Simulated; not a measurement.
## Preparing GaBO3 (R-3c) as a host crystal

Aim: the runs on the perfect crystal GaBO3 (R-3c) that a defect calculation needs first.

Program: an electronic-structure code. Level of theory: plane-wave PAW DFT, PBEsol; relaxation of the host's cell and atoms, in the first sound run; inputs show where later runs differ. Results are calculated unless marked as measured.

### 1. The structure

It takes space group R-3c (No. 167, trigonal). The conventional cell has a = 4.576 Å, b = 4.576 Å, c = 14.214 Å, α = 90.00°, β = 90.00°, γ = 120.00°. Nearest to Ga lie 6 O at 1.99 Å. Nearest to B lie 3 O at 1.38 Å. O has 1 B at 1.38 Å and 2 Ga at 1.99 Å nearest. Farther neighbours and most contacts between anions are not listed.

### 2. Host cell relaxation

Lattice and positions are set free, within the symmetry that the program keeps.

cell/input.yaml reads:

```yaml
crystal:
  lattice:
    - [2.2881822, 1.3210826, 4.7379337]
    - [-2.2881822, 1.3210826, 4.7379337]
    - [0.0, -2.6421652, 4.7379337]
  atoms:
    - { symbol: Ga, position: [0.5, 0.5, 0.5] }
    - { symbol: Ga, position: [1.0, 0.0, 1.0] }
    - { symbol: B, position: [0.25, 0.25, 0.25] }
    - { symbol: B, position: [0.75, 0.75, 0.75] }
    - { symbol: O, position: [0.94889205, 0.55110795, 0.25] }
    - { symbol: O, position: [0.25, 0.94889205, 0.55110795] }
    - { symbol: O, position: [0.55110795, 0.25, 0.94889205] }
    - { symbol: O, position: [0.75, 0.05110795, 0.44889205] }
    - { symbol: O, position: [0.44889205, 0.75, 0.05110795] }
    - { symbol: O, position: [0.05110795, 0.44889205, 0.75] }
basis:
  ecutwfc: 420
  xc_grid: 2
hamiltonian:
  xc: pbesol
kpoints:
  mp_grid: { grid: [7, 7, 7] }
scf:
  occupations: { method: fixed }
  max_iter: 100
relax:
  f_tol: 0.005
  max_steps: 60
  cell: {}
output:
  forces: true
  stress: true
checkpoint:
  write: "../cell.run"
  compress: false
  write_wavefunctions: false
  write_every: 100000
```

Started as:

```bash
> dft run input.yaml --threads 4 --pin off --max-ram 14131MiB --backend cpu --events-out ev --progress --plain --runs-dir out
```

Numbers of over 12 decimals in the logs are rounded to 6 here.

The log of the run:

```text
[... repeated set-up lines and file paths are left out, and long positions are rounded to six places ...]
Engine: dft, aarch64-unknown-linux-gnu
Pseudopotentials: kind: paw
Pseudopotential: Ga, paw, valence charge 13, recommended cutoff 420 eV (normal), Ga.paw
Pseudopotential: B, paw, valence charge 3, recommended cutoff 420 eV (normal), B.paw
Pseudopotential: O, paw, valence charge 6, recommended cutoff 420 eV (normal), O.paw
Functional definition: PBEsol
  exchange = pbesol_x
  correlation = pbesol_c
Crystal: 10 atoms, lattice volume = 85.933 Å³
Basis set: ecut = 420 eV, 1659 PW (Γ), exchange–correlation on 80×80×80 points (8 copies of the dense FFT grid, shifted against one another)
Bands: 44, of which v1, the nominal top of the filled ones, is band 34 counted from 1 (33 counted from 0)
Symmetry: 12 space group operations
Space group: R-3c (ITA 167), of the structure as read, at distance tolerance 4.4e-5 Å
k-points: 44 of 343
Non-local potential: Ga, projectors of the file, l = 0: 2, l = 1: 2, l = 2: 3, l = 3: 1
Non-local potential: B, projectors of the file, l = 0: 2, l = 1: 2, l = 2: 1
Non-local potential: O, projectors of the file, l = 0: 2, l = 1: 2, l = 2: 1
PAW form: soft (Blöchl's): semilocal exchange-correlation on the pseudo side does not see the compensation charge
PAW frozen core: Ga, regenerated for the run's functional, and the local potential with it (the file was generated under x = pbe(κ = 0.804, μ = 0.219515), c = pbe(β = 0.066725))
PAW frozen core: B, regenerated for the run's functional, and the local potential with it (the file was generated under x = pbe(κ = 0.804, μ = 0.219515), c = pbe(β = 0.066725))
PAW frozen core: O, regenerated for the run's functional, and the local potential with it (the file was generated under x = pbe(κ = 0.804, μ = 0.219515), c = pbe(β = 0.066725))
PAW one-centre angular grid: Ga, 590 points (default); XC on 64 Gauss nodes
PAW one-centre angular grid: B, 110 points (default); XC on 64 Gauss nodes
PAW one-centre angular grid: O, 110 points (default); XC on 64 Gauss nodes
Initial density: superposition of atomic densities (neutral atoms: chi_scale 0, normalization atom), corrected by the library's trained network
Initial wavefunctions: pseudopotential atomic-orbital guess
Functional: x = pbesol(κ = 0.804, μ = 0.123457), c = pbesol(β = 0.046)
SCF iter   1: F=—  HF=-11163.489895 eV  |F-HF|=—  |Δ(HF+E_count)|=         —  Δρ=1.58e-2  dr2=1.58e-1  ethr=1.77e-3  ⟨swp⟩=5.0  Hψ=6476  notcnv=0  defer=346
preconditioner: auto → Resta (q_TF=auto, 2.624 Å⁻¹)  ε∞=4.3  [insulator: Δε(μ)=4.053 eV  Ē_g=18.190 eV  n_scr=20 (ndim 8)  ℏωp=33.0 eV  f_vac=0.000  ε∞_Penn≈4.3]
SCF iter   2: F=—  HF=-11163.443199 eV  |F-HF|=—  |Δ(HF+E_count)|=   4.67e-2  Δρ=2.45e-3  dr2=4.05e-3  ethr=2.33e-4  ⟨swp⟩=2.0  Hψ=3043  notcnv=0  defer=350
SCF iter   3: F=—  HF=-11163.442895 eV  |F-HF|=—  |Δ(HF+E_count)|=   3.04e-4  Δρ=1.21e-3  dr2=9.83e-4  ethr=5.96e-6  ⟨swp⟩=2.6  Hψ=2999  notcnv=0  defer=264
automatic band count: iteration 3 solves 42 bands in place of 44: the levels show a gap, and the empty bands left out lie too high to hold charge; the band table lists the bands solved (type scf.n_extra_bands for more)
SCF iter   4: F=—  HF=-11163.442975 eV  |F-HF|=—  |Δ(HF+E_count)|=   8.03e-5  Δρ=3.17e-4  dr2=5.18e-5  ethr=1.45e-6  ⟨swp⟩=2.5  Hψ=3100  notcnv=0  defer=264
SCF iter   5: F=—  HF=-11163.442942 eV  |F-HF|=—  |Δ(HF+E_count)|=   3.30e-5  Δρ=1.20e-4  dr2=7.13e-6  ethr=7.61e-8  ⟨swp⟩=2.0  Hψ=2793  notcnv=0  defer=130
SCF iter   6: F=—  HF=-11163.442948 eV  |F-HF|=—  |Δ(HF+E_count)|=   5.63e-6  Δρ=1.84e-5  dr2=2.87e-7  ethr=1.05e-8  ⟨swp⟩=2.0  Hψ=2796  notcnv=0  defer=131
SCF iter   7: F=-11163.442948 eV  HF=-11163.442948 eV  |F-HF|=5.29e-10  |Δ(HF+E_count)|=   1.74e-7  Δρ=3.11e-6  dr2=7.06e-9  ethr=1.47e-10  ⟨swp⟩=4.2  Hψ=6390  notcnv=0
SCF 1 converged in 7 iterations: F = -11163.442948 eV  dr2 = 7.06e-9
  greatest PAW one-centre occupation: 0.998 electrons in one spin orbital (limit 2), on the Ga atom at site 1 (counted from 0), in its partial waves of l = 2
relax step   1: F+E_penalty+E_count = -11163.44294806 eV  Δ(F+E_penalty+E_count) = +0.000e0 eV  max|allowed force component| = 8.576e-2 eV/Å  Δτ_max = 0.0000 Å  P = +0.658 GPa  Ω = 85.933 Å³  (7 SCF iters, dr2 threshold 1.00e-7 eV, accepted)
[... the SCF cycles and remarks between the steps are left out from here to the last step ...]
relax step   2: F+E_penalty+E_count = -11163.44430196 eV  Δ(F+E_penalty+E_count) = -1.354e-3 eV  max|allowed force component| = 3.902e-2 eV/Å  Δτ_max = 0.0012 Å  P = +0.264 GPa  Ω = 85.929 Å³  energy of the carried Pulay correction = +2.550e-5 eV  (4 SCF iters, dr2 threshold 1.00e-6 eV, accepted)
relax step   3: F+E_penalty+E_count = -11163.44408273 eV  Δ(F+E_penalty+E_count) = +2.192e-4 eV  max|allowed force component| = 1.172e-2 eV/Å  Δτ_max = 0.0008 Å  P = +0.071 GPa  Ω = 85.998 Å³  energy of the carried Pulay correction = -3.924e-4 eV  (4 SCF iters, dr2 threshold 2.27e-7 eV, accepted)
relax step   4: F+E_penalty+E_count = -11163.44397627 eV  Δ(F+E_penalty+E_count) = +1.065e-4 eV  max|allowed force component| = 4.085e-4 eV/Å  Δτ_max = 0.0002 Å  P = -0.002 GPa  Ω = 86.017 Å³  energy of the carried Pulay correction = -5.103e-4 eV  (4 SCF iters, dr2 threshold 1.78e-8 eV, accepted)
Initial wavefunctions: pseudopotential atomic-orbital guess (no wavefunctions were taken with the density)
iter 1 solved again at ethr=5.11e-8 eV; its pass at ethr=3.10e-3 eV (dr2=3.47e-5 eV) is discarded
SCF iter   1: F=—  HF=-11163.444242 eV  |F-HF|=—  |Δ(HF+E_count)|=         —  Δρ=6.91e-5  dr2=1.86e-7  ethr=5.11e-8  ⟨swp⟩=3.7  Hψ=11711  notcnv=0  defer=352
SCF iter   2: F=—  HF=-11163.444253 eV  |F-HF|=—  |Δ(HF+E_count)|=   1.08e-5  Δρ=3.52e-5  dr2=5.17e-8  ethr=2.74e-10  ⟨swp⟩=2.1  Hψ=2369  notcnv=0  defer=317
SCF iter   3: F=—  HF=-11163.444255 eV  |F-HF|=—  |Δ(HF+E_count)|=   2.68e-6  Δρ=2.80e-6  dr2=3.77e-9  ethr=7.60e-11  ⟨swp⟩=3.0  Hψ=3221  notcnv=0  defer=317
SCF iter   4: F=—  HF=-11163.444255 eV  |F-HF|=—  |Δ(HF+E_count)|=  1.76e-10  Δρ=8.48e-7  dr2=3.46e-10  ethr=5.54e-12  ⟨swp⟩=2.0  Hψ=2986  notcnv=0  defer=317
SCF iter   5: F=-11163.444255 eV  HF=-11163.444255 eV  |F-HF|=4.18e-11  |Δ(HF+E_count)|=  8.64e-10  Δρ=2.88e-7  dr2=7.09e-11  ethr=1.00e-12  ⟨swp⟩=4.0  Hψ=6538  notcnv=0
SCF 5 converged in 5 iterations: F = -11163.444255 eV  dr2 = 7.09e-11
relax step   5: F+E_penalty+E_count = -11163.44425533 eV  Δ(F+E_penalty+E_count) = -2.791e-4 eV  max|allowed force component| = 6.245e-4 eV/Å  Δτ_max = 0.0000 Å  P = +0.006 GPa  Ω = 86.017 Å³  stress off target by 2.66e-2 GPa  SCF on the basis re-selected at this cell (its energy is not comparable with the rows above)  (5 SCF iters)
basis re-selected at this cell: Δ(F+E_penalty+E_count) = -2.791e-4 eV, ΔP = +0.009 GPa vs the last step (what re-selecting the basis moved, of the pressure what is left beyond the Pulay correction that the steps carried, after the strain that the cell walked [...]
SCF converged after 5 iterations
Free energy (F): -11163.444255 eV
Harris-Foulkes:  -11163.444255 eV  (|F-HF|=4.18e-11)
Internal energy: -11163.444255 eV  (E = F + TS)
E sigma→0 (E₀):  -11163.444255 eV
Fermi energy:    7.609656 eV
--- Per-component energies (eV) ---
  E_band       = -71.477178
  E_kinetic    = 1388.412748
  E_local      = -5529.073861  (includes V_loc(G=0)·N_el)
  E_nonlocal   = 1186.305028
  E_hartree    = 2358.001222
  E_xc         = -632.803441
  E_vxc        = -747.581516  (∫ρ·V_xc dr)
  E_paw        = -4990.813417  (= ΣΔE_a)
  E_vpaw       = -1085.557490  (= ΣTr[D̂ρ^β])
  E_aug_tail   = 0.014848  (compensation charges beyond the density's cutoff)
  E_ewald      = -4945.454488
  E_core_change = 1.967105  (= ΣΔE_core)
  E_smearing   = -0.000000  (= −TS)
  E_closure    = -0.000000  (closes the sum)
  Σ components = -11163.444255   (vs F -11163.444255, Δ=0.00e0)
--- Forces (eV/Å), atoms counted from 1 ---
  atom   1  Ga     0.00000000     0.00000000    -0.00000000
  atom   2  Ga     0.00000000     0.00000000     0.00000000
  atom   3  B      0.00000000     0.00000000    -0.00000000
  atom   4  B     -0.00000000    -0.00000000     0.00000000
  atom   5  O     -0.00062445    -0.00000000     0.00000000
  atom   6  O      0.00031223    -0.00054079     0.00000000
  atom   7  O      0.00031223     0.00054079     0.00000000
  atom   8  O     -0.00031223     0.00054079    -0.00000000
  atom   9  O     -0.00031223    -0.00054079    -0.00000000
  atom  10  O      0.00062445     0.00000000    -0.00000000
  max |Σ_I F_I| component: 1.98e-17 eV/Å
--- Stress (GPa, compression-positive) ---
       -0.003651       0.000000      -0.000000
        0.000000      -0.003651       0.000000
       -0.000000       0.000000       0.026620
  P = ⅓ Tr σ = 0.0064 GPa (0.064 kbar)
--- Relaxed structure (4 steps of the walk, 4 accepted, 1 SCFs on fresh bases) ---
  F+E_penalty+E_count = -11163.44425533 eV   max|allowed force component| = 6.245e-4 eV/Å   (the final SCF, on the basis selected at the relaxed cell)
  cell:  # Å, volume = 86.0173 Å³
    - [2.292452, 1.323548, 4.724923]
    - [-2.292452, 1.323548, 4.724923]
    - [0, -2.647096, 4.724923]
  atoms:
    - { symbol: Ga, position: [0.5, 0.5, 0.5] }
    - { symbol: Ga, position: [1.0, -1.1102230246251565e-16, 1.0] }
    - { symbol: B, position: [0.25, 0.25, 0.25] }
    - { symbol: B, position: [0.750000, 0.750000, 0.750000] }
    - { symbol: O, position: [0.948923, 0.551077, 0.250000] }
    - { symbol: O, position: [0.25, 0.948923, 0.551077] }
    - { symbol: O, position: [0.551077, 0.25, 0.948923] }
    - { symbol: O, position: [0.75, 0.051077, 0.448923] }
    - { symbol: O, position: [0.448923, 0.75, 0.051077] }
    - { symbol: O, position: [0.051077, 0.448923, 0.750000] }
```

It took 9.4 s on 4 threads of Arm Neoverse V1, shared host; peak memory 0.51 GiB.

The steps of the relaxation:

```
step  energy less that of the first step (eV)  largest force component (eV/Å)  pressure (GPa)  volume (Å³)
   1                                   0.0000                          0.0858            0.66        85.93
   2                                  -0.0014                          0.0390            0.26        85.93
   3                                  -0.0011                          0.0117            0.07        86.00
   4                                  -0.0010                          0.0004            0.00        86.02
  5*                                  -0.0013                          0.0006            0.01        86.02
```

Relaxation steps marked * repeat the geometry before them on a plane-wave basis chosen anew for their cell, so energy and pressure can jump there.

Forces are held to the 12 operations that the run works with; a distortion that breaks them can't arise in this run.

```
conventional cell, symmetrised  before   after  change
                         a (Å)   4.576   4.585  +0.2 %
                         b (Å)   4.576   4.585  +0.2 %
                         c (Å)  14.214  14.175  -0.3 %
              volume (Å³/atom)    8.59    8.60  +0.1 %
```

Numbers from this step:

```
pressure : 0.006439 GPa
```

### 3. Dielectric tensors of the host

The response to a uniform electric field gives the electronic dielectric tensor.

This step: plane-wave PAW DFPT, PBEsol; dielectric tensors, Born charges and zone-centre modes of the host.

eps/input.yaml reads:

```yaml
crystal:
  lattice:
    - [2.292452307, 1.3235479565, 4.7249226662]
    - [-2.292452307, 1.3235479565, 4.7249226662]
    - [0.0, -2.6470959131, 4.7249226662]
  atoms:
    - { symbol: Ga, position: [0.5, 0.5, 0.5] }
    - { symbol: Ga, position: [1.0, 0.0, 1.0] }
    - { symbol: B, position: [0.25, 0.25, 0.25] }
    - { symbol: B, position: [0.75, 0.75, 0.75] }
    - { symbol: O, position: [0.948923072, 0.551076928, 0.25] }
    - { symbol: O, position: [0.25, 0.948923072, 0.551076928] }
    - { symbol: O, position: [0.551076928, 0.25, 0.948923072] }
    - { symbol: O, position: [0.75, 0.051076928, 0.448923072] }
    - { symbol: O, position: [0.448923072, 0.75, 0.051076928] }
    - { symbol: O, position: [0.051076928, 0.448923072, 0.75] }
basis:
  ecutwfc: 420
hamiltonian:
  xc: pbesol
kpoints:
  mp_grid: { grid: [6, 6, 6] }
scf:
  occupations: { method: fixed }
  max_iter: 100
phonons:
  method: dfpt
  dielectric: true
  rigid_motions: translations
```

The log of the run:

```text
[...]
Crystal: 10 atoms, lattice volume = 86.017 Å³
Basis set: ecut = 420 eV, 1659 PW (Γ), exchange–correlation on 80×80×80 points (8 copies of the dense FFT grid, shifted against one another)
Bands: 44, of which v1, the nominal top of the filled ones, is band 34 counted from 1 (33 counted from 0)
Symmetry: 12 space group operations
k-points: 112 of 216 (irreducible under 1 space group operation, time reversal used)
[...]
SCF iter   1: F=—  HF=-11163.491205 eV  |F-HF|=—  |Δ(HF+E_count)|=         —  Δρ=1.58e-2  dr2=1.59e-1  ethr=1.77e-3  ⟨swp⟩=5.0  Hψ=16476  notcnv=0  defer=890
[...]
SCF iter   9: F=-11163.444208 eV  HF=-11163.444208 eV  |F-HF|=3.64e-12  |Δ(HF+E_count)|=  1.29e-10  Δρ=8.64e-8  dr2=5.82e-12  ethr=1.00e-12  ⟨swp⟩=13.2  Hψ=30337  notcnv=0
SCF 1 converged in 9 iterations: F = -11163.444208 eV  dr2 = 5.82e-12
[...]
NSCF: frozen V_eff on 6 k-points
DFPT response loops at Γ: preconditioner auto → none (the input reference at scf.mixing.eps_inf says where Resta's filter doesn't serve); β = 0.50; Broyden in place of MSR1
SCF converged after 9 iterations
Free energy (F): -11163.444208 eV
[...]
Internal energy: -11163.444208 eV  (E = F + TS)
E sigma→0 (E₀):  -11163.444208 eV
Fermi energy:    7.609654 eV
[...]
--- Band table (eV; the first three rows and the last of 112) ---
[...]
[... further k-points left out ...]
--- Phonons (Γ-DFPT): 7 representative perturbations + reference, on 112 of 216 k-points (Σ response iterations 27) ---
  k mesh reduced under 1 symmetry operation, with k and −k counted as one. Each operation leaves every solved perturbation unchanged. A smaller set is not considered because the run solves the response to a homogeneous field
  ASR residual: 4.432e-5 → 0.000e0 eV/Å²; symmetrization residual: 3.245e-5 eV/Å²
  ASR residual per site (eV/Å²): 1.61e-5 1.61e-5 4.43e-5 4.43e-5 1.19e-5 1.19e-5 1.19e-5 1.19e-5 1.19e-5 1.19e-5
  Γ frequencies (cm⁻¹): 0.00 0.00 0.00 214.01 214.01 225.95 265.07 265.07 282.93 282.93 291.20 354.21 354.21 383.51 386.51 386.51 434.68 499.78 640.98 640.98 666.46 676.09 676.09 709.42 915.52 932.98 1234.13 1234.13 1235.92 1235.92
  ε∞ (high-frequency dielectric tensor):
        3.896279    -0.000000     0.000000
       -0.000000     3.896279     0.000000
        0.000000     0.000000     3.479323
  ε⁰ (static dielectric tensor: ions relaxed, cell fixed):
       10.390139     0.000000     0.000000
        0.000000    10.390139    -0.000000
        0.000000    -0.000000    11.080537
  ε⁰ − ε∞ (ionic part):
        6.493860     0.000000     0.000000
        0.000000     6.493860    -0.000000
        0.000000    -0.000000     7.601214
  softest optical mode at Γ: 214.01 cm⁻¹; the repairs (sum rule, projections) moved no ω² at Γ by more than (5.06 cm⁻¹)²
  Born effective charges Z* (e; rows j = field, columns β = displacement):
    site 0:
         3.47664    0.11231    0.00000
        -0.11231    3.47664    0.00000
        -0.00000    0.00000    3.43876
    site 1:
         3.47664   -0.11231   -0.00000
         0.11231    3.47664    0.00000
         0.00000    0.00000    3.43876
    site 2:
         2.88409   -0.00000    0.00000
        -0.00000    2.88409    0.00000
         0.00000    0.00000    1.02374
    site 3:
         2.88409   -0.00000    0.00000
        -0.00000    2.88409    0.00000
         0.00000    0.00000    1.02374
    site 4:
        -2.58362   -0.00000    0.00000
        -0.00000   -1.65687   -0.41488
         0.00000   -0.31447   -1.48750
    site 5:
        -1.88855    0.40129    0.35930
         0.40129   -2.35193    0.20744
         0.27234    0.15723   -1.48750
    site 6:
        -1.88855   -0.40129   -0.35930
        -0.40129   -2.35193    0.20744
        -0.27234    0.15723   -1.48750
    site 7:
        -1.88855    0.40129    0.35930
         0.40129   -2.35193    0.20744
         0.27234    0.15723   -1.48750
    site 8:
        -1.88855   -0.40129   -0.35930
        -0.40129   -2.35193    0.20744
        -0.27234    0.15723   -1.48750
    site 9:
        -2.58362   -0.00000    0.00000
        -0.00000   -1.65687   -0.41488
         0.00000   -0.31447   -1.48750
  Z* charge neutrality: 1.222e-4 e pre-enforcement
  k-mesh period / interband length: 27.5 Å / 1.32 Å = 20.80 at k = (0.0000, 0.0000, 0.0000), direct gap 4.165 eV — 14 or more, which is no proof of convergence
  optical modes at Γ without the LO–TO term, one row a degenerate level:
      ω (cm⁻¹)  modes    IR ((D/Å)²/amu)
        214.01      2             2.5023
[...]
optical modes at Γ + LO–TO along q̂ = [1.0000, 0.0000, 0.0000]:
      ω (cm⁻¹)  modes    IR ((D/Å)²/amu)
[...]
optical modes at Γ + LO–TO along q̂ = [0.0000, 1.0000, 0.0000]:
      ω (cm⁻¹)  modes    IR ((D/Å)²/amu)
[...]
optical modes at Γ + LO–TO along q̂ = [0.0000, 0.0000, 1.0000]:
      ω (cm⁻¹)  modes    IR ((D/Å)²/amu)
[...]
383.51      1             0.0000
        386.51      2             0.0000
        447.56      1             1.6693
        499.78      1             0.0000
        640.98      2             0.0000
        676.09      2             7.5283
        709.42      1             0.0000
        775.00      1            25.4662
        915.52      1             0.0000
        932.98      1             0.0000
       1234.13      2           121.7704
       1235.92      2             0.0000
```

Run time: 3.2 min. Hardware: 4 threads; peak memory 2 GiB; 12 min of CPU time.

Electronic dielectric tensor:

```
3.90 0.00 0.00
0.00 3.90 0.00
0.00 0.00 3.48
```

Static dielectric tensor:

```
10.39  0.00  0.00
 0.00 10.39  0.00
 0.00  0.00 11.08
```

The principal values of the electronic dielectric tensor are 3.48, 3.90 and 3.90. The principal values of the static dielectric tensor are 10.39, 10.39 and 11.08.

### 4. Primitive cell on a dense mesh

A dense mesh gives the host's converged energy, against which the supercell's sampling is tested.

This step: plane-wave PAW DFT, PBEsol; single point of the host's primitive cell on a dense mesh.

dense/input.yaml, as its differences from eps/input.yaml of step 3:

```diff
@@ -18,2 +18,3 @@
   ecutwfc: 420
+  xc_grid: 2
 hamiltonian:
@@ -21,9 +22,5 @@
 kpoints:
-  mp_grid: { grid: [6, 6, 6] }
+  mp_grid: { grid: [7, 7, 7] }
 scf:
-  occupations: { method: fixed }
-  max_iter: 100
-phonons:
-  method: dfpt
-  dielectric: true
-  rigid_motions: translations
+  occupations: { method: fermi_dirac, width: 0.01 }
+  max_iter: 80
```

The log of the run:

```text
[...]
Crystal: 10 atoms, lattice volume = 86.017 Å³
Basis set: ecut = 420 eV, 1659 PW (Γ), exchange–correlation on 80×80×80 points (8 copies of the dense FFT grid, shifted against one another)
Bands: 44, of which v1, the nominal top of the filled ones, is band 34 counted from 1 (33 counted from 0)
Symmetry: 12 space group operations
[...]
k-points: 44 of 343
[...]
SCF iter   1: F=—  HF=-11163.491526 eV  |F-HF|=—  |Δ(HF+E_count)|=         —  Δρ=1.58e-2  dr2=1.59e-1  ethr=1.77e-3  ⟨swp⟩=6.3  Hψ=7766  notcnv=0  defer=3
[...]
SCF iter   7: F=-11163.444255 eV  HF=-11163.444255 eV  |F-HF|=1.36e-9  |Δ(HF+E_count)|=   1.42e-7  Δρ=3.48e-6  dr2=7.98e-9  ethr=1.47e-10  ⟨swp⟩=3.0  Hψ=4430  notcnv=0
SCF 1 converged in 7 iterations: F = -11163.444255 eV  dr2 = 7.98e-9
[...]
SCF converged after 7 iterations
Free energy (F): -11163.444255 eV
[...]
Internal energy: -11163.444255 eV  (E = F + TS)
E sigma→0 (E₀):  -11163.444255 eV
Fermi energy:    9.697955 eV
[...]
```

The job ended after 2.7 s (4 threads; peak memory 0.48 GiB; 9.9 s of CPU time).

(Part 1 of 3 ends here.)

[Logs are printed without paths, hosts, clocks, repeated set-up lines and the standing remarks that a program may print on its own settings, such as how far it seeks lower states.]

[Hosts, paths, dates, database ids (printed as entryN), source tags and the programs' standing remarks are cut or masked in the printed files.]

[Runs of the host that timed out are not shown.]

[For some hosts the program warned that the k-mesh of the response run may be too coarse for force constants and the static dielectric constant; such warnings are not always shown.]
